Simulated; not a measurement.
# Dielectric function and optical constants of BaHoFe2O5

Aim: the dielectric function of BaHoFe2O5, and the optical constants that follow from it.

Method: DFT, PBE, plane-wave PAW, default files, scalar-relativistic, independent-particle optical response without local fields.

In doubt: warnings of the run leave room for a lower electronic state, so energies may not be the lowest and differences between runs may mislead; a part-filled 4f shell, where there is one, can sit in one of many states, so energies may not be the lowest and differences between runs may mislead.

### Step 1. Starting point

Symmetry: P4/mmm, No. 123, tetragonal system. Conventional cell: a = 3.926 Å, b = 3.926 Å, c = 7.562 Å, α = 90.00°, β = 90.00°, γ = 90.00°. Nearest to Ho lie 8 O at 2.41 Å. Ba has 12 O at 2.78 to 3.08 Å nearest. Nearest to Fe lie 5 O at 2.00 Å. Nearest to O lie 2 Fe at 2.00 Å and 2 Ho at 2.41 Å and 2 Ba at 3.08 Å. Nearest to O lie 2 Fe at 2.00 Å and 4 Ba at 2.78 Å. Farther neighbours and most contacts between anions are not listed.

### Step 2. Spectrum

The spectrum is a sum over vertical transitions between filled and empty bands at the fixed density, so many empty bands are needed.

The input, input.yaml:

```yaml
crystal:
  lattice:
    - [3.925658, 0.0, 0.0]
    - [0.0, 3.925658, 0.0]
    - [0.0, 0.0, 7.56186]
  atoms:
    - { symbol: Ho, position: [0.0, 0.0, 0.5], spin: 4.0 }
    - { symbol: Ba, position: [0.0, 0.0, 0.0] }
    - { symbol: Fe, position: [0.5, 0.5, 0.73579], spin: 3.0 }
    - { symbol: Fe, position: [0.5, 0.5, 0.26421], spin: 3.0 }
    - { symbol: O, position: [0.0, 0.5, 0.6857] }
    - { symbol: O, position: [0.0, 0.5, 0.3143] }
    - { symbol: O, position: [0.5, 0.0, 0.6857] }
    - { symbol: O, position: [0.5, 0.0, 0.3143] }
    - { symbol: O, position: [0.5, 0.5, 0.0] }
magnetization:
  spin_polarized: true
kpoints:
  mp_grid: { grid: [6, 6, 3] }
scf:
  occupations: { method: fermi_dirac, width: 0.05 }
hamiltonian:
  xc: pbe
  pseudopotentials: { kind: paw }
output:
  optics:
    e_range: [0, 14]
    de: 0.05
    sigma: 0.1
    nscf_kmesh: { grid: [6, 6, 4] }
    bands: { spectra_wanted_up_to: 14 }
```

The run is started by

```sh
$ dft run input.yaml --threads 4 --pin off --max-ram 8192MiB --backend cpu --events-out ev --progress --plain --runs-dir out
```

Numbers of over 12 decimals in the logs are rounded to 6 here.

The log of the run:

```text
Engine: dft, x86_64-unknown-linux-gnu
Pseudopotentials: kind: paw
Pseudopotential: Ho, paw, valence charge 21, recommended cutoff 420 eV (normal), Ho.paw
Pseudopotential: Ba, paw, valence charge 10, recommended cutoff 420 eV (normal), Ba.paw
Pseudopotential: Fe, paw, valence charge 16, recommended cutoff 420 eV (normal), Fe.paw
Pseudopotential: O, paw, valence charge 6, recommended cutoff 420 eV (normal), O.paw
Functional definition: PBE
  parameter kappa = 0.804
  parameter beta = 0.066725
  exchange = pbe_x(kappa = kappa, mu = beta*pi^2/3)
  correlation = pbe_c(beta = beta)
Crystal: 9 atoms, lattice volume = 116.534 Å³
Basis set: ecut = 420 eV, 2305 PW (Γ)
Bands: 62, of which v1, the nominal top of the filled ones, is band 47 counted from 1 (46 counted from 0)
Symmetry: 16 space group operations
Space group: P4/mmm (ITA 123), of the structure as read, at distance tolerance 4.9e-5 Å
Magnetic group: BNS 123.339 (UNI 999), of the structure as read, at distance tolerance 4.9e-5 Å
k-points: 20 of 108
Non-local potential: Ho, projectors of the file, l = 0: 3, l = 1: 2, l = 2: 2, l = 3: 3
Non-local potential: Ba, projectors of the file, l = 0: 3, l = 1: 2, l = 2: 2, l = 3: 2
Non-local potential: Fe, projectors of the file, l = 0: 3, l = 1: 2, l = 2: 3, l = 3: 1
Non-local potential: O, projectors of the file, l = 0: 2, l = 1: 2, l = 2: 1
PAW form: soft (Blöchl's): semilocal exchange-correlation on the pseudo side does not see the compensation charge
PAW one-centre angular grid: Ho, 590 points (default); XC on 64 Gauss nodes
PAW one-centre angular grid: Ba, 194 points (default); XC on 64 Gauss nodes
PAW one-centre angular grid: Fe, 590 points (default); XC on 64 Gauss nodes
PAW one-centre angular grid: O, 110 points (default); XC on 64 Gauss nodes
Initial density: superposition of atomic densities (chi_scale 0.1, normalization cell, long waves kept (reshape's long-wave potential 0.06 eV rms))
Starting moments: Σ|m| = 10 μB on 3 of 9 sites
Initial wavefunctions: pseudopotential atomic-orbital guess
Functional: x = pbe(κ = 0.804, μ = 0.219515), c = pbe(β = 0.066725)
SCF iter   1: F=—  HF=-29083.470326 eV  |F-HF|=—  |Δ(HF+E_count)|=         —  Δρ=7.60e-2 (↑6.29e-2 ↓7.60e-2)  dr2=2.02e1  dr2_m=2.79e-1  M=9.585 μB ∫|m|=9.637 μB  β_m=0.30  ethr=3.10e-3  ⟨swp⟩=8.8  Hψ=11914  notcnv=0  defer=42
Mixer restart at iter 1: flushing history
preconditioner: auto → Kerker (q_TF=auto, 2.628 Å⁻¹)  [metal: Δε(μ)=0.020 eV  Ē_g=11.687 eV  σ=0.050 eV  W_gap=0.10  n_scr=38 (ndim 8)  ℏωp=29.8 eV  f_vac=0.000  D(μ)=3.54/eV (n_scr^D=28)]
spin=Collinear: Kerker preconditioning applied to the charge; magnetization (m = ρ↑ − ρ↓) channel mixes plain (no charge-response kernel on spin).
SCF iter   2: F=—  HF=-29074.812731 eV  |F-HF|=—  |Δ(HF+E_count)|=    8.66e0  Δρ=2.74e-2 (↑2.62e-2 ↓2.74e-2)  dr2=2.86e0  dr2_m=1.54e-1  M=9.811 μB ∫|m|=9.868 μB  β_m=0.35  ethr=3.10e-3  ⟨swp⟩=3.2  Hψ=5598  notcnv=0  defer=205
SCF iter   3: F=—  HF=-29073.281080 eV  |F-HF|=—  |Δ(HF+E_count)|=    1.53e0  Δρ=3.80e-2 (↑2.32e-2 ↓3.80e-2)  dr2=1.83e0  dr2_m=7.08e-1  M=10.790 μB ∫|m|=10.824 μB  β_m=0.67  ethr=3.08e-3  ⟨swp⟩=3.0  Hψ=3359  notcnv=0  defer=163
SCF iter   4: F=—  HF=-29073.483527 eV  |F-HF|=—  |Δ(HF+E_count)|=   2.02e-1  Δρ=6.17e-2 (↑3.02e-2 ↓6.17e-2)  dr2=3.13e0  dr2_m=1.96e0  M=11.937 μB ∫|m|=11.969 μB  β_m=0.19  ethr=1.96e-3  ⟨swp⟩=3.3  Hψ=4398  notcnv=0  defer=158
SCF iter   5: F=—  HF=-29073.237516 eV  |F-HF|=—  |Δ(HF+E_count)|=   2.46e-1  Δρ=2.44e-2 (↑2.17e-2 ↓2.44e-2)  dr2=1.02e0  dr2_m=4.27e-1  M=11.470 μB ∫|m|=11.493 μB  β_m=0.31  ethr=1.96e-3  ⟨swp⟩=2.7  Hψ=4088  notcnv=0  defer=143
SCF iter   6: F=—  HF=-29072.786774 eV  |F-HF|=—  |Δ(HF+E_count)|=   4.51e-1  Δρ=1.85e-2 (↑9.83e-3 ↓1.85e-2)  dr2=9.04e-1  dr2_m=8.25e-2  M=12.016 μB ∫|m|=12.069 μB  β_m=0.47  ethr=1.10e-3  ⟨swp⟩=3.4  Hψ=5318  notcnv=0  defer=143
[...]
SCF 1 converged in 52 iterations: F = -29073.667324 eV  dr2 = 1.11e-12
[...]
Symmetry: 8 space group operations
k-points: 26 of 108
[...]
spin=Collinear: Kerker preconditioning applied to the charge; magnetization (m = ρ↑ − ρ↓) channel mixes plain (no charge-response kernel on spin).
[...]
iteration 15: the lowest order of the open f orbitals that was found in this iteration's bands is taken; the next order that was found lies 54 meV over it there
[...]
SCF 2 converged in 40 iterations: F = -29073.704803 eV  dr2 = 1.34e-12
WARN: an SCF from ferrimagnetic starting moments (4.00, 0.00, -3.49, 3.49, 0.00, 0.00, 0.00, 0.00, 0.00 Bohr magnetons, atom by atom) was not made, by what the run has read of turns of its moments that order reads lower: the deck asks for what bars it, or types moments that do (magnetization.spin_polarized, in the input reference, names some of the keys), or the run goes by scf.lower_state_search: light, the default, which as a rule tries one only behind a close that has lost an order of both signs, or on which an open d or half-filled 4f shell of a PAW file has lost a moment that was set nearer to Hund's than to what is left; [rest of the remark cut]
WARN: an SCF from ferrimagnetic starting moments (4.00, 0.00, -3.48, 3.48, 0.00, 0.00, 0.00, 0.00, 0.00 Bohr magnetons, atom by atom) was not made, by what the run has read of turns of its moments that order reads lower: the deck asks for what bars it, or types moments that do (magnetization.spin_polarized, in the input reference, names some of the keys), or the run goes by scf.lower_state_search: light, the default, which as a rule tries one only behind a close that has lost an order of both signs, or on which an open d or half-filled 4f shell of a PAW file has lost a moment that was set nearer to Hund's than to what is left; [rest of the remark cut]
NSCF: frozen V_eff on 39 k-points
output.optics: what the bands over the 99 summed would add to eps1, eps2 and the energy-loss function is held between a lower and an upper bound (9 Lanczos steps). eps1, eps2 and their loss function (loss_summed_bands) are given on every row as the summed bands alone make them. Along an axis, on a row where the two bounds hold the loss function to about 1 % of the greater of itself and 0.5 % of |1/eps|, its cell (loss_completed) is given, with the completed eps1 and eps2 that it is formed of (a cell that is left empty reads nan in the table and null in the record). The two bounds hold it so along every axis on all 280 rows up to 14.000 eV. [rest of the remark cut]
SCF converged after 40 iterations
Magnetization: 11.9932 μB (52.4966 up, 40.5034 down)
Absolute magnetization: 12.0617 μB (∫|ρ↑−ρ↓|, with the PAW one-centre terms)
Spin contamination: 0.0664 ħ² per cell (⟨S²⟩ above its minimum at these occupations)
Per-site moments (μB) at R_I (Å): [(3.787821, 0.995534), (-0.00502827, 1.145042), (3.237026, 0.824142), (3.237026, 0.824142), (0.177774, 0.824605), (0.177774, 0.824605), (0.177774, 0.824605), (0.177774, 0.824605), (0.273790, 0.824142)]
Free energy (F): -29073.704803 eV
Harris-Foulkes:  -29073.704803 eV  (|F-HF|=3.64e-12)
Internal energy: -29073.653544 eV  (E = F + TS)
E sigma→0 (E₀):  -29073.679174 eV
Entropy (-TS):   -0.051258 eV (-5.695 meV/atom)
Fermi energy:    12.933052 eV
--- Per-component energies (eV) ---
  E_band       = -525.271990
  E_kinetic    = 2099.447780
  E_local      = -11788.922468  (includes V_loc(G=0)·N_el)
  E_nonlocal   = 1364.093767
  E_hartree    = 4972.033387
  E_xc         = -967.122543
  E_vxc        = -1132.841195  (∫ρ·V_xc dr)
  E_paw        = -15746.599733  (= ΣΔE_a)
  E_vpaw       = -1011.130120  (= ΣTr[D̂ρ^β])
  E_aug_tail   = 0.013507  (compensation charges beyond the density's cutoff)
  E_ewald      = -9006.597242
  E_smearing   = -0.051258  (= −TS)
  E_closure    = 0.000000  (closes the sum)
  Σ components = -29073.704803   (vs F -29073.704803, Δ=0.00e0)
--- Band table (eV; the first three rows and the last of 52) ---
  k-point 0 ↑: bands = [... 43 lower, 10.3644, 10.3895, 10.3969, 10.4216, 10.5385, 10.7968, 11.2906, 11.2952, ... 11 higher]
  k-point 1 ↑: bands = [... 43 lower, 10.2005, 10.2258, 10.6492, 10.6722, 10.6999, 10.8097, 11.2583, 11.2736, ... 11 higher]
  k-point 2 ↑: bands = [... 43 lower, 10.2424, 10.2647, 10.4066, 10.4281, 10.6049, 10.6373, 11.2374, 11.4999, ... 11 higher]
  k-point 25 ↓: bands = [... 43 lower, 13.4756, 13.5648, 13.7013, 13.8623, 13.8726, 13.8823, 14.0075, 14.0540, ... 11 higher]
```

It took 33 min on 4 threads of Intel Xeon at 2.50GHz (Skylake/Cascade Lake), shared host; peak memory 4 GiB.

Read-outs, printed or worked out from the files:

* magnetization: 11.99 μB
* absolute magnetization: 12.06 μB
* main peak of the optical conductivity above 1 eV, first axis: 10.33 eV
* Drude plasma energy, first axis: 3.076 eV
* bands summed: 99
* spectra valid up to: 22.31 eV
* program's estimate of the k-sum error in Im epsilon: 0.14 %
* electrons in the f-sum: 45.37

The Im ε has structure finer than the step of the table below, so its rows give means over 0.5 eV, whole bins alone (the curve runs from 0.3 to 14 eV). Peaks (eV: height): E ∥ x or y 3.55: 4.54, 6.55: 5.35, 7.95: 4.28; E ∥ z 0.70: 27.0, 6.95: 5.06.

Im ε against photon energy; means over each step:

```
photon energy (eV)  E ∥ x or y  E ∥ z
               1.0        4.81   13.7
               1.5        2.89   3.41
               2.0        1.13  0.724
               2.5        1.81   1.28
               3.0        3.66   2.65
               3.5        4.36   1.82
               4.0        2.90   2.64
               4.5        1.96   2.06
               5.0        2.73   2.19
               5.5        3.19   3.06
               6.0        3.35   3.39
               6.5        4.58   3.61
               7.0        4.17   4.82
               7.5        3.80   4.01
               8.0        4.20   4.34
               8.5        4.06   3.62
               9.0        3.84   4.04
               9.5        3.97   4.26
              10.0        4.06   3.97
              10.5        3.81   3.63
              11.0        2.73   2.84
              11.5        1.85   2.14
              12.0        1.57   1.42
              12.5        1.86   1.41
              13.0        1.50   1.48
              13.5        1.32   1.44
```

Table of Re ε by photon energy:

```
photon energy (eV)  E ∥ x or y   E ∥ z
               0.5       -36.9    4.54
               1.0       -7.39   -6.51
               1.5      -0.587   -2.30
               2.0        1.94    1.92
               2.5        5.16    4.14
               3.0        4.53    3.99
               3.5        3.60    3.70
               4.0        2.36    4.76
               4.5        3.48    3.83
               5.0        3.97    4.80
               5.5        4.40    4.94
               6.0        3.77    3.49
               6.5        4.44    4.82
               7.0        2.41    3.26
               7.5        2.78    2.68
               8.0        2.38    2.70
               8.5        1.83    1.95
               9.0        1.77    2.02
               9.5        1.43    1.47
              10.0        1.02   0.671
              10.5      -0.209   0.551
              11.0      -0.345  -0.368
              11.5      -0.141  -0.460
              12.0       0.721   0.264
              12.5       0.641   0.819
              13.0       0.572   0.923
              13.5       0.830   0.712
              14.0        1.22    1.04
```

The loss function −Im 1/ε at q → 0 has structure finer than the step of the table below, so its rows give means over 0.5 eV, whole bins alone (the curve runs from 0.3 to 14 eV). Peaks (eV: height): E ∥ x or y 1.80: 0.596, 4.05: 0.209, 11.80: 0.661, 13.05: 0.591; E ∥ z 1.75: 0.759, 12.05: 0.691, 13.65: 0.600.

Loss function −Im 1/ε at q → 0 against energy loss; means over each step:

```
energy loss (eV)  E ∥ x or y   E ∥ z
             1.0      0.0711  0.0687
             1.5       0.308   0.306
             2.0       0.287   0.267
             2.5      0.0623  0.0611
             3.0       0.102   0.109
             3.5       0.141  0.1000
             4.0       0.194  0.0987
             4.5       0.117   0.107
             5.0       0.109  0.0820
             5.5       0.110  0.0890
             6.0       0.125   0.125
             6.5       0.120   0.102
             7.0       0.176   0.140
             7.5       0.173   0.172
             8.0       0.178   0.173
             8.5       0.203   0.211
             9.0       0.217   0.191
             9.5       0.220   0.208
            10.0       0.233   0.244
            10.5       0.263   0.272
            11.0       0.362   0.354
            11.5       0.543   0.473
            12.0       0.553   0.664
            12.5       0.479   0.545
            13.0       0.570   0.489
            13.5       0.532   0.537
```

Values under 1 per cm are given as 1. The absorption coefficient by photon energy:

```
photon energy (eV)  E ∥ x or y (1/cm)  E ∥ z (1/cm)
             0.500              3.2e5         1.5e5
             1.000              2.9e5         3.2e5
             1.500              2.0e5         2.7e5
             2.000              70134         46820
             2.500              86951         88039
             3.000              2.3e5         1.8e5
             3.500              3.7e5         1.5e5
             4.000              3.4e5         2.7e5
             4.500              2.3e5         2.3e5
             5.000              3.4e5         2.6e5
             5.500              4.1e5         3.8e5
             6.000              4.8e5         4.9e5
             6.500              7.1e5         5.0e5
             7.000              7.7e5         8.3e5
             7.500              7.4e5         7.8e5
             8.000              9.1e5         9.5e5
             8.500              9.9e5         8.8e5
             9.000              1.0e6         1.0e6
             9.500              1.1e6         1.2e6
            10.000              1.2e6         1.3e6
            10.500              1.5e6         1.3e6
            11.000              1.4e6         1.4e6
            11.500              1.2e6         1.4e6
            12.000              8.5e5         9.3e5
            12.500              1.1e6         8.1e5
            13.000              9.5e5         8.3e5
            13.500              8.2e5         9.3e5
            14.000              7.0e5         6.6e5
```

Table of refractive index n and extinction k by photon energy:

```
photon energy (eV)  n, E ∥ x or y  k, E ∥ x or y  n, E ∥ z  k, E ∥ z
               0.5           1.49           6.25      3.60      2.91
               1.0          0.775           2.83      1.87      3.17
               1.5           1.11           1.35     0.946      1.79
               2.0           1.43          0.346      1.41     0.231
               2.5           2.30          0.343      2.06     0.347
               3.0           2.26          0.761      2.08     0.589
               3.5           2.16           1.04      1.97     0.425
               4.0           1.75          0.841      2.28     0.656
               4.5           1.93          0.508      2.02     0.512
               5.0           2.11          0.679      2.25     0.511
               5.5           2.22          0.729      2.32     0.676
               6.0           2.09          0.788      2.03     0.804
               6.5           2.37           1.08      2.32     0.762
               7.0           1.90           1.09      2.15      1.16
               7.5           1.93          0.979      1.93      1.02
               8.0           1.90           1.12      2.02      1.17
               8.5           1.77           1.14      1.73      1.02
               9.0           1.73           1.10      1.83      1.15
               9.5           1.67           1.16      1.72      1.22
              10.0           1.59           1.23      1.52      1.28
              10.5           1.35           1.43      1.43      1.22
              11.0           1.11           1.26      1.07      1.23
              11.5          0.916          0.990     0.947      1.16
              12.0           1.10          0.696     0.924     0.768
              12.5           1.16          0.833      1.11     0.642
              13.0           1.04          0.720      1.15     0.630
              13.5           1.09          0.600      1.08     0.682
              14.0           1.21          0.497      1.12     0.465
```

Optical constants at common wavelengths, from n + ik = √ε:

```
wavelength (nm)  n xy   k xy  R (%) xy  1/α xy   n z    k z  R (%) z   1/α z
           1550  0.82  3.888      82.2   32 nm  3.20  3.785     60.0   33 nm
            800  1.15  1.333      28.1   48 nm  0.83  1.588     43.5   40 nm
            633  1.33  0.389       4.7  130 nm  1.32  0.275      3.3  184 nm
            532  2.02  0.243      12.0  174 nm  2.02  0.219     11.9  193 nm
            450  2.41  0.697      20.4   51 nm  2.34  0.475     17.8   75 nm
            405  2.29  0.760      19.7   42 nm  2.11  0.592     15.8   54 nm
            365  2.22  1.005      21.9   29 nm  1.95  0.514     13.0   57 nm
```

In reflection the computed colour is blue: x = 0.225, y = 0.255, luminous reflectivity 10 %.

### Step 3. Outcome

```json
{
 "main peak of the optical conductivity above 1 eV, first axis": "10.3 eV",
 "Drude plasma energy, first axis": "3.08 eV"
}
```

At this level (PBE, independent particles) BaHoFe2O5 is a metal with a Drude plasma energy of 3.1 eV along x, 3.1 eV along y and 0.9 eV along z; it reflects 10 % at 550 nm for E ∥ x. Along x the bare Drude plasma energy is 3.1 eV; Re ε first rises through zero at 1.75 eV, far lower, because interband transitions screen the carriers. In reflection the computed colour is blue: x = 0.225, y = 0.255, luminous reflectivity 10 %. In the base run ε includes the program's bounded estimate of what the bands above those summed add. The carriers' part of the response depends strongly on the k-mesh. Open f shells are treated without a Hubbard term, which puts f bands too near the Fermi level. Spin-orbit coupling is left out although heavy atoms are present. The magnetic state comes from one start and need not be the lowest. The Fermi-Dirac width of 0.05 eV acts as an electron temperature of 580 K in the carriers' term.

[Logs are printed without paths, hosts, clocks, repeated set-up lines and the standing remarks that a program may print on its own settings, such as how far it seeks lower states.]

[Hosts, paths, dates, database ids (printed as entryN), source tags and the programs' standing remarks are cut or masked in the printed files.]
